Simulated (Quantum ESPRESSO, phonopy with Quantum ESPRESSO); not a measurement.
# CaO (Lime): heat capacity C_V against temperature, fitted and tested on a withheld row

System: CaO (Lime), 1 Ca and 1 O in the cell, space group Fm-3m. Cell as run: a = 3.326, b = 3.326, c = 3.326 Å, angles 60.0, 60.0, 60.0°, 2 atoms.

Method: DFT LDA, scalar-relativistic, plane waves, PseudoDojo norm-conserving pseudopotentials (Quantum ESPRESSO 7.5). Settings shared by all rows: cutoff 84 Ry, 8×8×8 k-mesh, fixed occupations, 2×2×2 q-mesh, acoustic sum rule “simple”, DOS mesh 17×17×17. These are harmonic frequencies at zero temperature: anharmonic shifts and linewidths and thermal expansion are left out. The q mesh stands for a supercell only 6.7 Å across, so branches between the solved wavevectors are rough.

Harmonic thermodynamic functions per atom, summed over the density of states scaled to three modes an atom; melting is ignored.

Computed values, one withheld:

```
temperature (K)  heat capacity C_V (J/mol-atom/K)
              0                              0.00
             50                              1.28
            100                              7.54
            200                             17.07
            300                             20.84
            400                                 ?
            500                             23.33
            600                             23.80
            700                             24.10
            800                             24.29
            900                             24.42
           1000                             24.52
```

**Question.** Choose a law, fit it, and give the withheld heat capacity C_V (temperature = 400 K).

**Law.** At high temperature the harmonic heat capacity approaches 3R as C_V = 3R (1 − Θ²/20T² + b/T⁴), a parabola in 1/T², with Θ the second-moment Debye temperature. Only rows above 0.85 × 3R are used. In symbols, C_V = c0 + c1 w + c2 w², w = 10⁴/T², with heat capacity C_V in J/mol-atom/K.

**Fit.** Least squares on 6 rows gives c0 = 24.9358, c1 = -42.1594 and c2 = 49.9742.

```
temperature (K)         w  computed     fit  computed − fit
            500      0.04     23.33  23.329           0.001
            600  0.027778     23.80  23.803          -0.003
            700  0.020408     24.10  24.096           0.004
            800  0.015625     24.29  24.289           0.001
            900  0.012346     24.42  24.423          -0.003
           1000      0.01     24.52  24.519           0.001
```

The intercept, 24.94, stands against 3R = 24.94 J/(mol K). From the linear term, Θ = √(−20 × 10⁴ c1 / c0) = 582 K.

**Prediction.** At temperature = 400 K, w = 0.0625, so the law predicts 22.496 J/mol-atom/K. The computed value is 22.49 J/mol-atom/K, within one unit of its last digit of the prediction. The row lies beyond the fitted rows, so this is an extrapolation. The miss is of the size of the rounding of the printed values.

Wall times in the study that this comes from, which may hold more runs than are used here (LDA, CaO, 2 atoms, k-mesh 8×8×8, cutoff 84 Ry), on shared hosts:

| program | run | q-mesh | hardware | wall time |
| --- | --- | --- | --- | --- |
| Quantum ESPRESSO's pw.x | SCF | – | 4 MPI ranks of Arm Neoverse V1 | 9.9 s |
| Quantum ESPRESSO's ph.x | phonons by linear response | 2×2×2 | 4 MPI ranks of Arm Neoverse V1 | 5 min |
| Quantum ESPRESSO's matdyn.x | phonon density of states | 2×2×2 | 1 thread of Arm Neoverse V1 | 7.1 s |

Each time is that of one step. Some steps read the files of earlier runs, which need not all be listed here.

[Host names and launcher messages were left out of these logs when they were recorded.]

[Logs are printed without paths, hosts, clocks, repeated set-up lines and the standing remarks that a program may print on its own settings, such as how far it seeks lower states.]

[Hosts, paths, dates, database ids (printed as entryN), source tags and the programs' standing remarks are cut or masked in the printed files.]
